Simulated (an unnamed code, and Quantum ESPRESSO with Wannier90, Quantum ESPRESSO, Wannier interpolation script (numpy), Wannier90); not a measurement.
# AgPd in the unnamed code and in Quantum ESPRESSO with Wannier90

Aim: run one cell of AgPd through two programs and see how far the Hall conductivities agree.

Method: PBE, plane waves, spinors with spin–orbit coupling; Wannier interpolation, in the unnamed code, and Quantum ESPRESSO with Wannier90.

In doubt: a PseudoDojo file used here is known to give poor structures and forces (steps 5, 6, 7), which bears on pressures, cells, forces and phonons.

## Step 1: The structure

Symmetry: R-3m, No. 166, trigonal system. The conventional cell has a = 2.824 Å, b = 2.824 Å, c = 13.903 Å, α = 90.00°, β = 90.00°, γ = 120.00°. Ag has 6 Ag at 2.82 Å and 6 Pd at 2.83 Å nearest. Nearest to Pd lie 6 Pd at 2.82 Å and 6 Ag at 2.83 Å. Farther neighbours are not listed.

The cell is taken from the Materials Project. The cell comes from a database of computed structures and need not be a phase that has been made.

## Step 2: The state with spin–orbit coupling, the unnamed code

Without spin–orbit coupling the spin Hall conductivity of a non-magnetic crystal vanishes, so the run uses two-component states. It also sets the energy scale for the windows of the Wannier step. A path through the zone is solved too, as a test for the model.

input.yaml

```yaml
crystal:
  lattice:
    - [1.4119428162, 0.815185565, 4.6343553347]
    - [-1.4119428162, 0.815185565, 4.6343553347]
    - [0.0, -1.6303711301, 4.6343553347]
  atoms:
    - { symbol: Ag, position: [0.0, 0.0, 0.0] }
    - { symbol: Pd, position: [0.5, 0.5, 0.5] }
kpoints:
  mp_grid: { grid: [9, 9, 9] }
  band_path:
    path:
      - [0.0, 0.0, 0.0]
      - [0.5, 0.5, 0.5]
      - [0.8127060021, 0.1872939979, 0.5]
      - [0.5, -0.1872939979, 0.1872939979]
      - [0.5, 0.0, 0.0]
      - [0.0, 0.0, 0.0]
    npoints: 15
scf:
  occupations: { method: fermi_dirac, width: 0.05 }
  n_extra_bands: 17
  max_iter: 120
  lower_state_search: "off"
hamiltonian:
  xc: pbe
  pseudopotentials: { kind: paw_fr, paw: { folder: soft_1 } }
magnetization:
  noncollinear: true
  spin_orbit: true
output:
  write_bands: true
  eigenvalues: true
checkpoint:
  write: ck
```

The run is started by

```bash
$ dft run input.yaml --threads 4 --pin off --max-ram 9216MiB --backend cpu --events-out ev --progress --plain --runs-dir out
```

Numbers of over 12 decimals in the logs are rounded to 6 here.

What it wrote:

```text
[...]
k-point 0: bands = [... 33 lower, 16.1365, 17.2526, 17.2526, 17.4641, 17.4641, 18.4054, 18.4054, 23.5154, ... 13 higher]
  k-point 1: bands = [... 33 lower, 16.2179, 16.5030, 16.5030, 17.2877, 17.2877, 19.6769, 19.6769, 23.6447, ... 13 higher]
  k-point 2: bands = [... 33 lower, 15.9709, 16.6928, 16.6928, 17.0936, 17.0936, 21.3346, 21.3346, 24.3542, ... 13 higher]
  k-point 84: bands = [... 33 lower, 15.8392, 16.0007, 16.0007, 17.0175, 17.0175, 17.2745, 17.2745, 30.6407, ... 13 higher]
[key lines of the parts left out:]
SCF converged after 9 iterations
Magnetization: |M| = 0.0000 μB,  M = (+0.0000, +0.0000, +0.0000) μB
Free energy (F): -14568.070657 eV
Fermi energy:    17.963880 eV
```

Wall time 12 s (4 threads of Arm Neoverse V1, shared host); peak memory 0.59 GiB.

Numbers from this step:

```
Fermi energy : 17.96 eV
```

The run, held to time reversal, converged; its Fermi energy lies at 17.96 eV on this program's zero.

## Step 3: The Wannier set

Hall sums need up to millions of k-points, far too many to solve directly. Wannier functions carry the Hamiltonian from a coarse mesh to any point. States in the frozen window are kept exactly on the mesh, and the wide outer window gives the s and p orbitals states to project on.

Trial orbitals: Ag 5s, Ag 5p, Ag 4d, Pd 5s, Pd 5p and Pd 4d (36 spinor functions). The windows are counted from the Fermi energy of the run before: outer to 39.2 eV above it, frozen to 3.0 eV.

input.yaml, the sections that differ from step 2:

```yaml
kpoints:
  mp_grid: { grid: [9, 9, 9] }
checkpoint:
  read: ck
output:
  wannier:
    kmesh: [6, 6, 6]
    projections:
      - { species: Ag, l: s, shell: 5 }
      - { species: Ag, l: p, shell: 5 }
      - { species: Ag, l: d, shell: 4 }
      - { species: Pd, l: s, shell: 5 }
      - { species: Pd, l: p, shell: 5 }
      - { species: Pd, l: d, shell: 4 }
    seedname: w
    disentanglement: { window: [10.55, 57.14], frozen_window: [10.55, 20.96] }
# crystal, scf, hamiltonian, magnetization: as in step 2
```

What it wrote:

```text
[...]
Ag: the file doesn't list 5p, so it is added from the neutral free atom; the dataset's partial waves leave at most 1.5e-3 of an orbital's norm unspanned inside its sphere
Pd: the file doesn't list 5s, so it is added from the neutral free atom; the dataset's partial waves leave at most 4.1e-3 of an orbital's norm unspanned inside its sphere
[...]
k-point 0: bands = [... 33 lower, 16.1365, 17.2526, 17.2526, 17.4641, 17.4641, 18.4054, 18.4054, 23.5154, ... 13 higher]
  k-point 1: bands = [... 33 lower, 16.2179, 16.5030, 16.5030, 17.2877, 17.2877, 19.6770, 19.6770, 23.6447, ... 13 higher]
  k-point 2: bands = [... 33 lower, 15.9709, 16.6927, 16.6927, 17.0936, 17.0936, 21.3346, 21.3346, 24.3543, ... 13 higher]
  k-point 84: bands = [... 33 lower, 15.8392, 16.0007, 16.0007, 17.0175, 17.0175, 17.2745, 17.2745, 30.6408, ... 13 higher]
[key lines of the parts left out:]
SCF converged after 3 iterations
Magnetization: |M| = 0.0000 μB,  M = (+0.0000, +0.0000, +0.0000) μB
Free energy (F): -14568.070657 eV
Fermi energy:    17.963870 eV
```

The job ended after 43 s (4 threads; peak memory 1.5 GiB; 2.4 min of CPU time).

The run wrote the overlaps, projections and energies for the next step.

## Step 4: Sums over the zone

Now the model is summed over the zone. Several meshes show the convergence; the finer ones use the symmetry of the state to skip equivalent points.

A script picks the subspace from the projections, lowers the spread by a short descent, and takes spin and orbital operators from the orthonormalised projections. Pairs of states closer than 0.02 eV are damped in the spin and orbital sums (the key broadening serves the optics alone). Meshes are rounded to multiples of the Wannier mesh, and the results are averaged over the point group, which imposes its zeros and equalities. The tops of the windows are set anew from the energies on the Wannier mesh. 

berry.in

```
seed = w
model = projections
fermi_energy = 17.96388
temperature = 100
threads = 4
electrons = 21
meshes = 24 24 24  48 48 48  72 72 72
reduce_mesh = true
outer_window = 10.55 55.17
frozen_window = 10.55 20.96
subspace_iterations = 15
spread_steps = 150
start = atomic
broadening = 0.1
bands_file = bands.tsv
path = 0 0 0  0.5 0.5 0.5  0.812706 0.187294 0.5  0.5 -0.187294 0.187294  0.5 0 -0  0 0 0
check_window = 1.5
```

The run is started by

```bash
$ python berry.py berry.in
```

What it wrote:

```text
Wannier interpolation of Berry-phase quantities

 bands 86, functions 36, k-points 216 (6 6 6), neighbours 8
 states in the outer window: 60 to 68; frozen: 20 to 24
 subspace: Omega_I = 28.3130 A^2 after 15 iterations; least singular value of the projections 5.16e-02; spread descent 64 steps; share on the trial orbitals 0.9926
 total spread 45.6673 A^2
   n      centre (A)                     spread (A^2)
   1    0.0000    0.0000    0.0000     1.6295
   2    0.0000    0.0000    0.0000     1.6295
   3    0.0000    0.0000    0.0000     2.1541
   4    0.0000    0.0000    0.0000     2.1541
   5    0.0000    0.0000    0.0000     2.0645
   6    0.0000    0.0000    0.0000     2.0645
[...]
sums are averaged over 24 operations of the point group (12 with time reversal)
 Fermi level of the model for 21 electrons at 100 K: 17.9288 eV (-35 meV from the typed one)

 bands on the path within 1.5 eV of the Fermi level: miss against the run's own, r.m.s. 4.4 meV, largest 25 meV (616 levels)
 model ready after 42 s

 anomalous Hall conductivity at the Fermi level (S/cm)
   mesh            T = 0: yz          zx          xy    |  T: yz          zx          xy       seconds   points summed
   24   24   24          0.0         0.0         0.0  |         0.0         0.0         0.0      10.2     13824
   48   48   48          0.0         0.0         0.0  |         0.0         0.0         0.0      11.0     14040
   72   72   72          0.0         0.0         0.0  |         0.0         0.0         0.0      29.6     40824
 mesh 24 24 24: spin Hall z:xy x:yz y:zx     869.0     347.3     335.0; orbital   -1476.5   -2093.8   -1615.6; Nernst   0.000   0.000   0.000
 mesh 48 48 48: spin Hall z:xy x:yz y:zx     984.4     402.7     383.2; orbital   -1468.8   -1958.8   -1606.5; Nernst   0.000   0.000   0.000
 mesh 72 72 72: spin Hall z:xy x:yz y:zx     913.1     386.2     369.7; orbital   -1449.4   -2000.1   -1605.3; Nernst   0.000   0.000   0.000
 largest part removed by the averaging on the shifted mesh 24 24 24 (noise of model and mesh): ahc 0, shc 25, ohc 96

 at the Fermi level, T = 100 K: states below 21.000, density of states 1.059 /eV a cell
[...]
plasma energies xx yy zz (eV):    6.477    6.477    5.639
[...]
spin Hall conductivity ((hbar/e) S/cm); rows current, columns field
   x        -9.1        0.0        0.0
             0.0        9.1      386.2
             0.0     -369.7        0.0
   y         0.0        9.1     -386.2
             9.1        0.0        0.0
           369.7        0.0        0.0
   z         0.0      913.1        0.0
          -913.1        0.0        0.0
             0.0        0.0        0.0
 orbital (atom-centred) Hall conductivity ((hbar/e) S/cm); rows current, columns field
   x       -33.5        0.0        0.0
             0.0       33.5    -2000.1
             0.0     1605.3        0.0
   y         0.0       33.5     2000.1
            33.5        0.0        0.0
         -1605.3        0.0        0.0
   z         0.0    -1449.4        0.0
          1449.4        0.0        0.0
             0.0        0.0        0.0
[...]
done after 93 s
```

It took 93 s on 4 threads; peak memory 0.98 GiB; 4.3 min of CPU time.

Counting electrons on the dense mesh moves the Fermi energy by -35 meV from the typed one; the mesh and smearing of the self-consistent run and the miss of the model all enter. All sums of the script use the moved value.

The model follows the run's bands within 1.5 eV of the Fermi energy to 4.4 meV r.m.s. and 25 meV at worst, inside the 50 and 400 meV that were set as limits.

On the meshes from coarse to fine the spin Hall component z:xy at 100 K reads 869, 984 and 913 (hbar/e) S/cm. The last step changes it by about 8 %.

T = 100 K, mesh [72, 72, 72]. Spin Hall conductivity against shift of the Fermi energy, zero at the neutral filling; values in (hbar/e) S/cm:

| shift of the Fermi energy (eV) | z:xy | x:yz | y:zx |
| --- | --- | --- | --- |
| -1.50 | -75.1 | 140 | 219 |
| -1.40 | -53.3 | 265 | 213 |
| -1.35 | -40.2 | 360 | 285 |
| -1.25 | -128 | 396 | 320 |
| -1.20 | -198 | 457 | 394 |
| -1.10 | -82.7 | 633 | 554 |
| -1.00 | 333 | 711 | 638 |
| -0.95 | 454 | 790 | 705 |
| -0.85 | 724 | 1022 | 900 |
| -0.75 | 946 | 976 | 890 |
| -0.70 | 1054 | 878 | 838 |
| -0.60 | 1147 | 642 | 657 |
| -0.55 | 1062 | 570 | 583 |
| -0.45 | 993 | 481 | 487 |
| -0.35 | 986 | 450 | 440 |
| -0.30 | 976 | 439 | 425 |
| -0.20 | 1019 | 422 | 405 |
| -0.10 | 994 | 399 | 382 |
| -0.05 | 959 | 400 | 383 |
| 0.00 | 913 | 386 | 370 |
| 0.05 | 844 | 372 | 357 |
| 0.10 | 753 | 390 | 375 |
| 0.20 | 532 | 374 | 364 |
| 0.30 | 402 | 377 | 371 |
| 0.35 | 360 | 311 | 307 |
| 0.45 | 294 | 258 | 258 |
| 0.55 | 243 | 230 | 231 |
| 0.60 | 225 | 212 | 212 |
| 0.70 | 194 | 190 | 191 |
| 0.75 | 183 | 181 | 182 |
| 0.85 | 162 | 164 | 165 |
| 0.95 | 145 | 151 | 152 |
| 1.00 | 138 | 146 | 147 |
| 1.10 | 125 | 135 | 136 |
| 1.20 | 114 | 126 | 127 |
| 1.25 | 109 | 123 | 124 |
| 1.35 | 101 | 114 | 115 |
| 1.40 | 96.6 | 111 | 112 |
| 1.50 | 89.4 | 106 | 107 |

## Step 5: Self-consistent run, Quantum ESPRESSO

The second program starts from the same cell.

scf.in

```
&control
  calculation = 'scf', prefix = 'w', outdir = './tmp', pseudo_dir = './pseudo'
/
&system
  ibrav = 0, nat = 2, ntyp = 2
  ecutwfc = 70
  occupations = 'smearing', smearing = 'fd', degauss = 0.003675
  nbnd = 55
  noncolin = .true., lspinorb = .true.
/
&electrons
  conv_thr = 1e-09, mixing_beta = 0.4, mixing_mode = 'plain', electron_maxstep = 100
/
CELL_PARAMETERS angstrom
 1.41194282 0.81518556 4.63435533
 -1.41194282 0.81518556 4.63435533
 0.00000000 -1.63037113 4.63435533
ATOMIC_SPECIES
 Ag 1.0 Ag.upf
 Pd 1.0 Pd.upf
ATOMIC_POSITIONS crystal
 Ag 0.00000000 0.00000000 0.00000000
 Pd 0.50000000 0.50000000 0.50000000
K_POINTS automatic
 9 9 9 0 0 0
```

The run is started by

```bash
$ OMP_NUM_THREADS=1 mpirun -n 4 pw.x -nk 4 -in scf.in > scf.out
```

What it wrote:

```text
[excerpt: banner, timings and solver notes left out]
Program PWSCF v.7.5 starts
     bravais-lattice index     =            0
     lattice parameter (alat)  =       9.2838  a.u.
     unit-cell volume          =     215.9786 (a.u.)^3
     number of atoms/cell      =            2
     number of atomic types    =            2
     number of electrons       =        37.00
     number of Kohn-Sham states=           55
[...]
Called by electrons:
     Called by c_bands:
     Called by *egterg:
     Called by h_psi:
     General routines
     Parallel routines
=------------------------------------------------------------------------------=
   JOB DONE.
=------------------------------------------------------------------------------=
=------------------------------------------------------------------------------=
   JOB DONE.
=------------------------------------------------------------------------------=
[key lines of the parts left out:]
!    total energy              =    -580.97298849 Ry
the Fermi energy is    18.1559 ev
convergence has been achieved in  10 iterations
```

Hardware: 4 MPI ranks.

Read from the output:

* Fermi energy: 18.16 eV

The run, held to time reversal, converged; its Fermi energy lies at 18.16 eV on this program's zero.

## Step 6: States on the Wannier mesh

This interface needs every point of a uniform mesh, without symmetry, and many empty states for the outer window.

nscf.in

```
&control
  calculation = 'nscf', prefix = 'w', outdir = './tmp', pseudo_dir = './pseudo', verbosity = 'low'
/
&system
  ibrav = 0, nat = 2, ntyp = 2
  ecutwfc = 70
  occupations = 'smearing', smearing = 'fd', degauss = 0.003675
  nbnd = 90
  noncolin = .true., lspinorb = .true.
  nosym = .true., noinv = .true.
/
&electrons
  conv_thr = 1e-09, mixing_beta = 0.4, mixing_mode = 'plain', electron_maxstep = 100, diago_full_acc = .true.
/
CELL_PARAMETERS angstrom
 1.41194282 0.81518556 4.63435533
 -1.41194282 0.81518556 4.63435533
 0.00000000 -1.63037113 4.63435533
ATOMIC_SPECIES
 Ag 1.0 Ag.upf
 Pd 1.0 Pd.upf
ATOMIC_POSITIONS crystal
 Ag 0.00000000 0.00000000 0.00000000
 Pd 0.50000000 0.50000000 0.50000000
K_POINTS crystal
216
 0.0000000000 0.0000000000 0.0000000000 0.00462963
 0.0000000000 0.0000000000 0.1666666667 0.00462963
 0.0000000000 0.0000000000 0.3333333333 0.00462963
 ... (the rest of the uniform mesh)
```

The run is started by

```bash
$ OMP_NUM_THREADS=1 mpirun -n 4 pw.x -nk 4 -in nscf.in > nscf.out
```

What it wrote:

```text
[excerpt: banner, timings and solver notes left out]
[banner, memory and clock lines left out]
     bravais-lattice index     =            0
     lattice parameter (alat)  =       9.2838  a.u.
     unit-cell volume          =     215.9786 (a.u.)^3
     number of atoms/cell      =            2
     number of atomic types    =            2
     number of electrons       =        37.00
     number of Kohn-Sham states=           90
     kinetic-energy cutoff     =      70.0000  Ry
     charge density cutoff     =     280.0000  Ry
[...]
Dense  grid:    17153 G-vectors     FFT dimensions: (  50,  50,  50)
     The potential is recalculated from file :
     ./tmp/w.save/charge-density
     Starting wfcs are   38 randomized atomic wfcs +   52 random wfcs
     Band Structure Calculation
     End of band structure calculation
     Number of k-points >= 100: set verbosity='high' to print the bands.
     the Fermi energy is    18.0825 ev
     (compare with:    18.1559 eV, computed in scf)
     XML data file, pseudopotentials, collected wavefunctions
```

Hardware: 4 MPI ranks.

## Step 7: Overlaps, projections and spin matrices

Overlaps between neighbouring points give spreads and the position operator; the spin matrices serve the spin current.

pw2wan.in

```
&inputpp
  outdir = './tmp', prefix = 'w', seedname = 'w'
  write_mmn = .true., write_amn = .true., write_spn = .true., spn_formatted = .true.
/
```

The run is started by

```bash
$ OMP_NUM_THREADS=1 mpirun -n 4 pw2wannier90.x -in pw2wan.in > pw2wannier90.out
```

What it wrote:

```text
[excerpt: banner, timings and solver notes left out]
[banner, memory and clock lines left out]
     Reading nscf_save data
     ./tmp/w.save/
     IMPORTANT: XC functional enforced from input :
     Exchange-correlation= PBE
                           (   1   4   3   4   0   0   0)
     Any further DFT definition will be discarded
     Please, verify this is what you really want
     Reading collected, re-writing distributed wavefunctions
      Spin CASE ( non-collinear )
  Wannier mode is: standalone
  -----------------
  *** Reading nnkp
  -----------------
[...]
0.000000    0.000000    0.000000  1  1  1    1.000000
[... cut ...]
  *** Compute  A projections
  Number of local k points =      216
  AMN calculated
  ---------------
  *** Compute  M
  ---------------
  Number of local k points =      216
  MMN calculated
  ------------------
  *** Compute  Spin
  ------------------
  Number of local k points =      216
  SPIN calculated
  *** Orbital terms are not computed
  *** SHC terms are not computed
  ----------------
  *** Write bands
  ----------------
  *** Plot info is not printed
  *** Parity info is not printed
  ------------
  *** Stop pp
  ------------
     Internal routines:
     Internal routines:
```

Hardware: 4 MPI ranks.

## Step 8: Wannier90

The subspace is chosen for smoothness across the zone with the frozen states kept; with no localisation steps the functions are the projections of the trial orbitals on that subspace.

w.win

```
num_wann = 36
num_bands = 74
exclude_bands = 1-16
dis_win_max = 59.86
dis_froz_max = 21.16
dis_num_iter = 100
dis_conv_tol = 1e-7
dis_mix_ratio = 0.8
num_iter = 0
conv_tol = 1e-6
conv_window = 4
num_print_cycles = 50
guiding_centres = true
spinors = true
spn_formatted = true
write_u_matrices = true
begin projections
f=0.000000,0.000000,0.000000:s;p;d
f=0.500000,0.500000,0.500000:s;p;d
end projections
begin unit_cell_cart
ang
 1.41194282 0.81518556 4.63435533
 -1.41194282 0.81518556 4.63435533
 0.00000000 -1.63037113 4.63435533
end unit_cell_cart
begin atoms_frac
Ag 0.00000000 0.00000000 0.00000000
Pd 0.50000000 0.50000000 0.50000000
end atoms_frac
mp_grid = 6 6 6
begin kpoints
 0.0000000000 0.0000000000 0.0000000000
 0.0000000000 0.0000000000 0.1666666667
 0.0000000000 0.0000000000 0.3333333333
 ... (the rest of the uniform mesh)
end kpoints
```

The run is started by

```bash
$ OMP_NUM_THREADS=1 mpirun -n 4 wannier90.x w > wannier90.out
```

What it wrote:

```text
[excerpt: banners, tables of k-points and intermediate centres left out]
                                    SYSTEM
                                    ------
                              Lattice Vectors (Ang)
                    a_1     1.411943   0.815186   4.634355
                    a_2    -1.411943   0.815186   4.634355
                    a_3     0.000000  -1.630371   4.634355
                   Unit Cell Volume:      32.00473  (Ang^3)
                        Reciprocal-Space Vectors (Ang^-1)
                    b_1     2.225014   1.284612   0.451928
[...]
 All done: wannier90 exiting
```

Wannier90's subspace iteration was stopped at its cap, which is common practice; the check of the interpolation is the first test of the model.

This step gave:

| Item | Value |
| --- | --- |
| gauge-invariant spread | 26.08 Å² |
| diagonal spread | 1.36e-4 Å² |
| off-diagonal spread | 19.70 Å² |
| total spread | 45.79 Å² |

Interpolated by postw90 (geninterp) along a path through the zone, the model misses the run's bands near the Fermi energy by 9.4 meV r.m.s. (68 meV at most).

(Continued in part 2 of 2.)

[Logs and program files are shortened in this print: banners, set-up blocks, solver, clock and traceback lines can be left out without a mark of their own.]

[Logs are printed without paths, hosts, clocks, repeated set-up lines and the standing remarks that a program may print on its own settings, such as how far it seeks lower states.]

[Hosts, paths, dates, database ids (printed as entryN), source tags and the programs' standing remarks are cut or masked in the printed files.]

[Where a cell is said to come from a database of computed structures, the database is the Materials Project.]

[Lattice constants of own cells that a recipe calls measured were typed without a cited source.]
